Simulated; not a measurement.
# Charge state −1 of Pb_B in AlBO3 (R-3c), part 2 of 2

Aim: the structure, spin and electronic states of Pb_B in AlBO3 (R-3c) with charge −1. The model is a cell of 80 host atoms with 1 B taken out and 1 Pb put in.

Plane-wave PAW DFT, PBEsol, HSE06 and PBE0 form with 0.308 exact exchange; relaxation and single points of a defect supercell at fixed charge in a uniform background.

So far. Step 2 (Relaxation, PBEsol): Among the atoms that came to bonding distance: O45–B4 1.49 Å (from 2.76).

## Step 3: Relaxing the atoms, HSE06

Level of this step: plane-wave PAW DFT, HSE06; relaxation of all atoms of a supercell at fixed charge in a uniform background.

A change of functional changes the forces, most of all where a carrier localises, so the structure is relaxed again under HSE06.

The sampling is now the zone centre alone.

The input, qm1.hrelax/input.yaml:

```yaml
crystal:
  checkpoint: "../qm1.relax.run"
  host: checkpoint
total_charge: -1
basis:
  ecutwfc: 420
  xc_grid: 2
hamiltonian:
  xc: hse06
kpoints:
  mp_grid: { grid: [1, 1, 1] }
scf:
  occupations: { method: fixed }
  max_iter: 100
output:
  forces: true
  charged_corrections:
    epsilon: [3.35, 3.35, 3.06]
    static_epsilon: [8.63, 8.63, 8.51]
    defect_position: [0.625, 0.625, 0.125]
relax:
  f_tol: 0.03
  max_steps: 40
  escape_saddle: false
checkpoint:
  read: "../qm1.relax.run"
  write: "../qm1.hrelax.run"
  compress: false
  write_wavefunctions: true
  write_every: 100000
```

Command:

```
$ dft run input.yaml --threads 32 --pin off --max-ram 84787MiB --backend cuda --events-out ev --progress --plain --runs-dir out --max-vram 78GiB
```

Numbers of over 12 decimals in the logs are rounded to 6 here.

Log:

```text
[...]
Warning: checkpoint.read: hamiltonian.xc differs: saved pbesol, current hse06; the SCF iterates under this deck's functional from the saved state
crystal.checkpoint: the structure is that of <dir>, a `relax` run, at its step 19: its result, under pbesol at a charge of -1 e; 80 atoms read, 0 with a starting moment; this deck's functional is hse06; crystal.structure_sha256 for this input is
exact exchange: scf.exx.singularity resolves to wigner_seitz, which cuts the screened interaction at the faces of the exchange supercell's Wigner-Seitz cell, so that each pair interacts once, at the shortest of its separations (the periodic images that this [...]
[...]
davidson cushion auto → on  (no smearing: the cushion is to keep the highest requested band from converging to the state above it; pin scf.eigensolver.cushion to override)
[...]
GPU FFT provider: cuFFT
GPU libraries: cuBLAS 13.8.1, cuFFT 12.4.0, cuSOLVER 12.3.2
[...]
Crystal: 80 atoms, lattice volume = 635.403 Å³
Basis set: ecut = 420 eV, 12439 PW (Γ), exchange–correlation on 144×144×144 points (8 copies of the dense FFT grid, shifted against one another)
Bands: 278, of which v1, the nominal top of the filled ones, is band 198 counted from 1 (197 counted from 0)
Symmetry: 1 space group operations
[...]
k-points: 1
[...]
GPU buffer pool allocated for 373248 grid points (all kernels)
[...]
iter 1 solved again at ethr=2.64e-4 eV; its pass at ethr=1.00e-1 eV (dr2=1.04e0 eV) is discarded
[...]
SCF iter   9: F=-50155.807314 eV  HF=-50155.807314 eV  |Δ(HF+E_count)|=   9.34e-8  Δρ=2.78e-6  dr2=2.82e-8  Hψ=754
SCF 1 converged in 9 iterations: F = -50155.807314 eV  dr2 = 2.82e-8
[...]
Exchange kernel: α = 0.2500, screened, ω = 0.2079 Å⁻¹, Wigner–Seitz truncation, v(0) = 832.2294 eV·Å³, q-mesh 1×1×1, nearest image of the exchange supercell L = 8.95 Å, pair-density grid 45×45×45, without the augmentation charges, whose exchange is taken in [...]
Frozen-core exchange: fock
[...]
SCF iter   6: F=-50164.672637 eV  HF=-50164.672646 eV  |Δ(HF+E_count)|=   9.45e-5  Δρ=4.99e-5  dr2=2.81e-5  Hψ=730
SCF 2 stopped early in 6 iterations: F = -50164.672637 eV  dr2 = 2.81e-5
  Residual-converged pass: ⟨swp⟩=4.0  Hψ=830  notcnv=0  max |occ|·‖R‖ = 5.1e-6 eV (tolerance 6.7e-6 eV)  dr2=2.92e-5  dr2_onsite=1.34e-6  max |Δocc| = 0.0e0
hybrid outer 1: dexx = +1.458e-1 eV, tail = 1.65e-4 eV
SCF iter   1: F=—  HF=-50164.671663 eV  |Δ(HF+E_count)|=         —  Δρ=6.56e-5  dr2=2.40e-5  Hψ=749
[...]
SCF iter   4: F=-50164.671659 eV  HF=-50164.671659 eV  |Δ(HF+E_count)|=   6.11e-8  Δρ=2.53e-6  dr2=2.63e-8  Hψ=680
SCF 3 converged in 4 iterations: F = -50164.671659 eV  dr2 = 2.63e-8
[...]
hybrid outer 2: dexx = +2.324e-6 eV, tail = 7.64e-8 eV, Δε = 1.88e-3 eV (about 4.23e-5 eV left of the loop's levels), ΔF = 8.31e-3 eV/Å (tail 1.09e-3)
relax step   1: F+E_penalty+E_count = -50164.67165909 eV  Δ(F+E_penalty+E_count) = +0.000e0 eV  max|allowed force component| = 3.639e-1 eV/Å  Δτ_max = 0.0000 Å  (19 SCF iters, accepted)
[...]
relax step   2: F+E_penalty+E_count = -50164.71214764 eV  Δ(F+E_penalty+E_count) = -4.049e-2 eV  max|allowed force component| = 1.657e-1 eV/Å  Δτ_max = 0.0111 Å  (13 SCF iters, dr2 threshold 8.28e-6 eV, accepted)
relax step   3: F+E_penalty+E_count = -50164.72278843 eV  Δ(F+E_penalty+E_count) = -1.064e-2 eV  max|allowed force component| = 6.644e-2 eV/Å  Δτ_max = 0.0084 Å  (14 SCF iters, dr2 threshold 1.72e-6 eV, accepted)
relax step   4: F+E_penalty+E_count = -50164.70513393 eV  Δ(F+E_penalty+E_count) = +1.765e-2 eV  max|allowed force component| = 4.512e-1 eV/Å  Δτ_max = 0.0188 Å  (15 SCF iters, rejected (line search))
relax step   5: F+E_penalty+E_count = -50164.72511401 eV  Δ(F+E_penalty+E_count) = -2.326e-3 eV  max|allowed force component| = 4.149e-2 eV/Å  Δτ_max = 0.0094 Å  (16 SCF iters, accepted)
[...]
relax step   6: F+E_penalty+E_count = -50164.72580797 eV  Δ(F+E_penalty+E_count) = -6.940e-4 eV  max|allowed force component| = 2.799e-2 eV/Å  Δτ_max = 0.0072 Å  (16 SCF iters, accepted)
hybrid SCF converged: 3 outer / 16 inner (+0 warm-up), last move |dexx| = 1.07e-9 eV, tail = 8.33e-10 eV
Stability not checked: this state was not tested for a lower state beside it, because the functional holds exact exchange (a hybrid, or Hartree-Fock), whose exchange loop this test does not read (fock_operator; see scf.lower_state_search)
Free energy (F): -50164.725808 eV
[...]
Internal energy: -50164.725808 eV  (E = F + TS)
E sigma→0 (E₀):  -50164.725808 eV
Fermi energy:    9.336907 eV
[...]
--- Forces (eV/Å), atoms counted from 1 ---
  atom   1  Al     0.00297102    -0.01323134     0.00566653
  atom   2  Al    -0.00234239     0.01250919     0.00008963
  [... 4 atoms left out ...]
  [... 74 more lines of this table ...]
  max |Σ_I F_I| component: 5.33e-4 eV/Å
[...]
--- Band table (eV) ---
[...]
guard bands above this table: 26 of the run's 278 bands. The solve was not asked for them (output.publish_guard_bands: true or output.eigenvalues: true publishes all)
--- Relaxed structure (6 steps of the walk, 5 accepted, 0 SCFs on fresh bases) ---
  F+E_penalty+E_count = -50164.72580797 eV   max|allowed force component| = 2.799e-2 eV/Å
  atoms:
    - { symbol: Al, position: [0.001383, 0.000991, -0.004075] }
    - { symbol: Al, position: [0.249824, 0.253430, 0.250232] }
    [... 4 atoms left out ...]
  [... 74 more lines of this table ...]
```

Run time: 20 s. Hardware: 1 × NVIDIA GB200 with 32 threads of Arm Neoverse V2, shared host; peak memory 1.7 GiB.

The steps of the relaxation:

| step | energy less that of the first step (eV) | largest force component (eV/Å) |
| --- | --- | --- |
| 1 | 0.0000 | 0.3639 |
| 2 | -0.0405 | 0.1657 |
| 3 | -0.0511 | 0.0664 |
| 4 | -0.0335 | 0.4512 |
| 5 | -0.0535 | 0.0415 |
| 6 | -0.0541 | 0.0280 |

Relaxation step 4 was tried and not accepted.

The atoms that moved most (Å):

| atom | dx | dy | dz | length |
| --- | --- | --- | --- | --- |
| O69 | -0.015 | 0.019 | 0.013 | 0.028 |
| Al71 | 0.012 | -0.010 | -0.018 | 0.024 |
| O26 | 0.005 | -0.014 | 0.018 | 0.023 |
| O80 | -0.014 | -0.007 | 0.016 | 0.022 |
| O16 | 0.007 | -0.001 | -0.012 | 0.014 |
| O68 | -0.006 | -0.011 | 0.006 | 0.014 |
| Al21 | -0.002 | 0.012 | -0.005 | 0.013 |
| O77 | 0.011 | 0.002 | 0.005 | 0.012 |

The largest force component ends at 0.0280 eV/Å, within the tolerance of 0.03 eV/Å. The energy fell by 0.05 eV.

Neighbours of Pb63 at the end:

| atom | distance (Å) |
| --- | --- |
| O80 | 2.049 |
| O26 | 2.059 |
| O45 | 2.207 |
| O68 | 2.492 |
| O69 | 2.512 |
| O67 | 2.583 |
| Al71 | 2.637 |
| Al21 | 2.853 |
| O46 | 2.870 |

## Step 4: Single point on the relaxed structure

This run also reports how far each state near the gap is spread.

The input, qm1.hyb/input.yaml:

```yaml
crystal:
  checkpoint: "../qm1.hrelax.run"
  host: checkpoint
total_charge: -1
basis:
  ecutwfc: 420
  xc_grid: 2
hamiltonian:
  xc: hse06
kpoints:
  mp_grid: { grid: [1, 1, 1] }
scf:
  occupations: { method: fixed }
  max_iter: 100
output:
  forces: true
  charged_corrections:
    epsilon: [3.35, 3.35, 3.06]
    static_epsilon: [8.63, 8.63, 8.51]
    defect_position: [0.625, 0.625, 0.125]
  eigenvalues: true
  eigenstates: { localisation: true }
checkpoint:
  read: "../qm1.hrelax.run"
  write: "../qm1.hyb.run"
  compress: false
  write_wavefunctions: false
  write_every: 100000
```

Log:

```text
[...]
GPU FFT provider: cuFFT
GPU libraries: cuBLAS 13.8.1, cuFFT 12.4.0, cuSOLVER 12.3.2
[...]
Crystal: 80 atoms, lattice volume = 635.403 Å³
Basis set: ecut = 420 eV, 12439 PW (Γ), exchange–correlation on 144×144×144 points (8 copies of the dense FFT grid, shifted against one another)
Bands: 278, of which v1, the nominal top of the filled ones, is band 198 counted from 1 (197 counted from 0)
Symmetry: 1 space group operations
[...]
k-points: 1
[...]
Stability of the state it starts from, as read at its close in the unpolarized treatment: not read, because the functional holds exact exchange (a hybrid, or Hartree-Fock), whose exchange loop this test does not read (fock_operator)
[...]
GPU buffer pool allocated for 373248 grid points (all kernels)
[...]
Frozen-core exchange: fock
[...]
SCF iter   2: F=-50164.725808 eV  HF=-50164.725808 eV  |Δ(HF+E_count)|=  5.82e-11  Δρ=1.83e-7  dr2=1.70e-10 sched 1.00e-12)  Hψ=612
SCF 1 converged in 2 iterations: F = -50164.725808 eV  dr2 = 1.70e-10
[...]
hybrid outer 1: dexx = +2.683e-11 eV, tail = 3.61e-10 eV
[...]
SCF 2 converged in 2 iterations: F = -50164.725808 eV  dr2 = 1.07e-10
[...]
Free energy (F): -50164.725808 eV
[...]
Internal energy: -50164.725808 eV  (E = F + TS)
E sigma→0 (E₀):  -50164.725808 eV
Fermi energy:    9.336907 eV
[...]
--- Forces (eV/Å), atoms counted from 1 ---
  atom   1  Al     0.00297113    -0.01323136     0.00566622
  atom   2  Al    -0.00234279     0.01250890     0.00008953
  [... 4 atoms left out ...]
  [... 74 more lines of this table ...]
  max |Σ_I F_I| component: 6.38e-5 eV/Å
[...]
F Makov-Payne    = n/a  (the rows are of the electrons' constant alone; dft place-levels tells what screens the charge)
[...]
--- Band table (eV) ---
[...]
```

Wall time 4.2 s (1 × NVIDIA GB200 with 32 threads); peak memory 1.6 GiB; 15 s of CPU time.

States next to the filling edge at the first k-point, on the run's own zero (eigenstates.tsv). The participation number counts the atoms that a state is spread over, of 80; bands count from 0.

| spin | band | energy (eV) | occupation | participation | largest share on | share |
| --- | --- | --- | --- | --- | --- | --- |
| both | 192 | 6.442 | 2.00 | 14.4 | O80 | 0.21 |
| both | 193 | 6.620 | 2.00 | 13.4 | O80 | 0.21 |
| both | 194 | 6.669 | 2.00 | 9.9 | O26 | 0.24 |
| both | 195 | 6.787 | 2.00 | 11.3 | O26 | 0.20 |
| both | 196 | 7.064 | 2.00 | 5.9 | O45 | 0.27 |
| both | 197 | 9.337 | 2.00 | 7.0 | Pb63 | 0.28 |
| both | 198 | 14.489 | 0.00 | 18.6 | Pb63 | 0.14 |
| both | 199 | 14.568 | 0.00 | 25.0 | B44 | 0.11 |
| both | 200 | 14.927 | 0.00 | 19.8 | B64 | 0.17 |
| both | 201 | 14.953 | 0.00 | 20.3 | B14 | 0.18 |
| both | 202 | 15.049 | 0.00 | 56.4 | B24 | 0.05 |

Under HSE06 at the zone centre alone, the highest filled state is spread over 7 of 80 atoms, and the lowest empty one, 5.15 eV above it, is spread over 19 of 80 atoms.

## Step 5: Single point

The energy is taken again at one point at (¼, ¼, ¼), on the same structure.

The sampling is now one point at (¼, ¼, ¼).

qm1.hybq/input.yaml, as its differences from qm1.hyb/input.yaml of step 4:

```diff
@@ -10,3 +10,3 @@
 kpoints:
-  mp_grid: { grid: [1, 1, 1] }
+  mp_grid: { grid: [1, 1, 1], shift: [0.25, 0.25, 0.25] }
 scf:
@@ -21,6 +21,5 @@
   eigenvalues: true
-  eigenstates: { localisation: true }
 checkpoint:
   read: "../qm1.hrelax.run"
-  write: "../qm1.hyb.run"
+  write: "../qm1.hybq.run"
   compress: false
```

Log:

```text
[...]
Warning: kpoints.mp_grid.shift: disabling space-group detection — at a shift other than 0 and half a step a hybrid functional's run that is held to the crystal's symmetry can end above its lowest state, and by default nothing tells of it, so the full k-mesh [...]
[...]
GPU FFT provider: cuFFT
GPU libraries: cuBLAS 13.8.1, cuFFT 12.4.0, cuSOLVER 12.3.2
[...]
Crystal: 80 atoms, lattice volume = 635.403 Å³
Basis set: ecut = 420 eV, 12439 PW (Γ), exchange–correlation on 144×144×144 points (8 copies of the dense FFT grid, shifted against one another)
Bands: 278, of which v1, the nominal top of the filled ones, is band 198 counted from 1 (197 counted from 0)
Symmetry: 1 space group operations
k-points: 1
[...]
GPU buffer pool allocated for 373248 grid points (all kernels)
[...]
SCF iter   5: F=-50155.757353 eV  HF=-50155.757482 eV  |Δ(HF+E_count)|=   4.72e-4  Δρ=1.93e-4  dr2=1.98e-4  Hψ=1364
[...]
SCF 2 stopped early in 6 iterations: F = -50164.734167 eV  dr2 = 9.51e-6
[...]
hybrid outer 1: dexx = +1.447e-1 eV, tail = 1.48e-4 eV
SCF iter   1: F=—  HF=-50164.733200 eV  |Δ(HF+E_count)|=         —  Δρ=4.37e-5  dr2=9.02e-6  Hψ=760
[...]
SCF iter   4: F=-50164.733200 eV  HF=-50164.733200 eV  |Δ(HF+E_count)|=   1.65e-8  Δρ=1.90e-6  dr2=2.10e-8  Hψ=766
SCF 3 converged in 4 iterations: F = -50164.733200 eV  dr2 = 2.10e-8
[...]
SCF 4 converged in 3 iterations: F = -50164.733200 eV  dr2 = 5.80e-10
[...]
Free energy (F): -50164.733200 eV
[...]
Internal energy: -50164.733200 eV  (E = F + TS)
E sigma→0 (E₀):  -50164.733200 eV
Fermi energy:    9.353865 eV
[...]
--- Forces (eV/Å), atoms counted from 1 ---
  atom   1  Al     0.00485313    -0.01461116     0.00345602
  atom   2  Al    -0.00515471     0.01168828     0.00241010
  [... 4 atoms left out ...]
  [... 74 more lines of this table ...]
  max |Σ_I F_I| component: 8.67e-5 eV/Å
[...]
--- Band table (eV) ---
[...]
```

Run time: 6.6 s. Hardware: 1 × NVIDIA GB200 with 32 threads; peak memory 1.8 GiB.

Under HSE06 at one point at (¼, ¼, ¼) the largest force component on this structure is 0.04 eV/Å. Filled and empty levels lie 5.04 eV apart.

## Step 6: Single point, PBE0 form with 0.308 exact exchange

PBE0 form with 0.308 exact exchange on the same structure is run to see how far the result rests on the functional; the sampling changes too, to the zone centre alone, so differences hold both changes.

The sampling is now the zone centre alone.

qm1.hyb2/input.yaml, as its differences from qm1.hybq/input.yaml of step 5:

```diff
@@ -8,5 +8,5 @@
 hamiltonian:
-  xc: hse06
+  xc: { preset: pbe0, exx: 0.308 }
 kpoints:
-  mp_grid: { grid: [1, 1, 1], shift: [0.25, 0.25, 0.25] }
+  mp_grid: { grid: [1, 1, 1] }
 scf:
@@ -23,3 +23,3 @@
   read: "../qm1.hrelax.run"
-  write: "../qm1.hybq.run"
+  write: "../qm1.hyb2.run"
   compress: false
```

Log:

```text
[...]
Warning: checkpoint.read: hamiltonian.xc differs: saved hse06, current {"exchange":"pbe","correlation":"pbe","exx":{"coeff":0.308,"omega":null}}; the SCF iterates under this deck's functional from the saved state
Warning: checkpoint.read: where the exact-exchange loop starts from the saved orbitals it accepts no state on its first cycle, because this run solves another Hamiltonian than the state is shown to have been converged in: a small first step does not show that [...]
[...]
GPU FFT provider: cuFFT
GPU libraries: cuBLAS 13.8.1, cuFFT 12.4.0, cuSOLVER 12.3.2
[...]
Crystal: 80 atoms, lattice volume = 635.403 Å³
Basis set: ecut = 420 eV, 12439 PW (Γ), exchange–correlation on 144×144×144 points (8 copies of the dense FFT grid, shifted against one another)
Bands: 278, of which v1, the nominal top of the filled ones, is band 198 counted from 1 (197 counted from 0)
Symmetry: 1 space group operations
[...]
k-points: 1
[...]
Frozen-core exchange: fock
[...]
SCF iter   7: F=-50173.174726 eV  HF=-50173.174727 eV  |Δ(HF+E_count)|=   1.25e-6  Δρ=1.05e-5  dr2=2.28e-6  Hψ=766
SCF 1 stopped early in 7 iterations: F = -50173.174726 eV  dr2 = 2.28e-6
[...]
hybrid outer 1: dexx = +1.175e-2 eV, tail = 1.54e-5 eV
[...]
SCF iter   1: F=—  HF=-50173.174745 eV  |Δ(HF+E_count)|=         —  Δρ=1.85e-5  dr2=1.86e-6  Hψ=691
[...]
SCF iter   7: F=-50173.174745 eV  HF=-50173.174745 eV  |Δ(HF+E_count)|=   1.29e-9  Δρ=1.91e-7  dr2=1.33e-10 sched 1.00e-12)  Hψ=786
SCF 2 converged in 7 iterations: F = -50173.174745 eV  dr2 = 1.33e-10
[...]
Free energy (F): -50173.174745 eV
[...]
Internal energy: -50173.174745 eV  (E = F + TS)
E sigma→0 (E₀):  -50173.174745 eV
Fermi energy:    8.695385 eV
[...]
--- Forces (eV/Å), atoms counted from 1 ---
  atom   1  Al     0.01151629    -0.01493527     0.00753201
  atom   2  Al     0.00060328     0.01270336     0.00665362
  [... 4 atoms left out ...]
  [... 74 more lines of this table ...]
  max |Σ_I F_I| component: 8.16e-5 eV/Å
[...]
--- Band table (eV) ---
[...]
```

Wall time 4.1 s (1 × NVIDIA GB200 with 32 threads); peak memory 1.7 GiB; 13 s of CPU time.

Under PBE0 form with 0.308 exact exchange at the zone centre alone the largest force component on this structure is 0.10 eV/Å. Filled and empty levels lie 6.38 eV apart, against 5.15 eV under HSE06 at the same k-points.

From the caveats of place-levels on the PBE0 form with 0.308 exact exchange run of this state at the zone centre alone, each cut to its opening words:

- charge −1: how wide its charge is, is not read beside other atoms or cores, and a band state would take no correction
- charge −1: its only k-point is the zone centre, where a defect's energies can be off by tenths of an eV or more
- charge −1: the far atoms show a dipole or second moment of the defect's charge, for which the correction takes or leaves out 0.25 eV: further moments aren't read, and the [...]
- charge −1: its displacements don't fall off away from the defect: farther atoms stand 0.047 Å off the host's places

## Step 7: Summary of results

```json
{
  "charge": "−1",
  "total moment": "none, the run has no spin polarisation",
  "energy gained in the first finished relaxation of this state as set up": "50.79 eV, from the randomly displaced start",
  "largest displacement from the ideal sites (HSE06)": "1.11 Å, counted against the far atoms",
  "neighbours of Pb63 (HSE06)": "O 2.05, O 2.06, O 2.21, O 2.49, O 2.51, O 2.58, Al 2.64 Å",
  "correction by place-levels, image charge and alignment (PBE0 form with 0.308 exact exchange)": "-0.25 eV",
  "move of Pb63 off its site": "0.52 Å",
  "highest filled state at the first k-point": "spread over 7 of 80 atoms",
  "lowest empty state at the first k-point": "5.15 eV above it, spread over 19 of 80 atoms"
}
```

At charge −1 the cell relaxes by 50.79 eV from its start (a figure that depends in part on that start) in its first finished relaxation; after the last one (HSE06) atoms stand up to 1.11 Å from the ideal sites; at the first k-point the highest filled state is spread over 7 of 80 atoms and the lowest empty one lies 5.15 eV above it. place-levels (PBE0 form with 0.308 exact exchange) holds charge −1 at 0 μB, and puts (0/−1) at 5.13 eV above the valence top, with a gap of 9.38 eV. The energy fell by 50.788 eV from the randomly displaced start; against the sites as typed, O45 ends farthest off, by 1.10 Å, once the mean shift is taken out. Under HSE06, from the first step to the last the energy fell by 0.054 eV, and the largest move was 0.028 Å (O69). Keep in mind: sampling at the zone centre alone can move energies of charged and open-shell states by tenths of an eV or more in cells of this size; the images are only 9.0 Å apart; spin–orbit coupling, which can matter with heavy atoms, is left out; the structures are those of HSE06.

[Logs are printed without paths, hosts, clocks, repeated set-up lines and the standing remarks that a program may print on its own settings, such as how far it seeks lower states.]

[Hosts, paths, dates, database ids (printed as entryN), source tags and the programs' standing remarks are cut or masked in the printed files.]

[A defect's name tells the site on which it was built; relaxed atoms can leave that site.]

[For some hosts the program warned that the k-mesh of the response run may be too coarse for force constants and the static dielectric constant; such warnings are not shown here.]
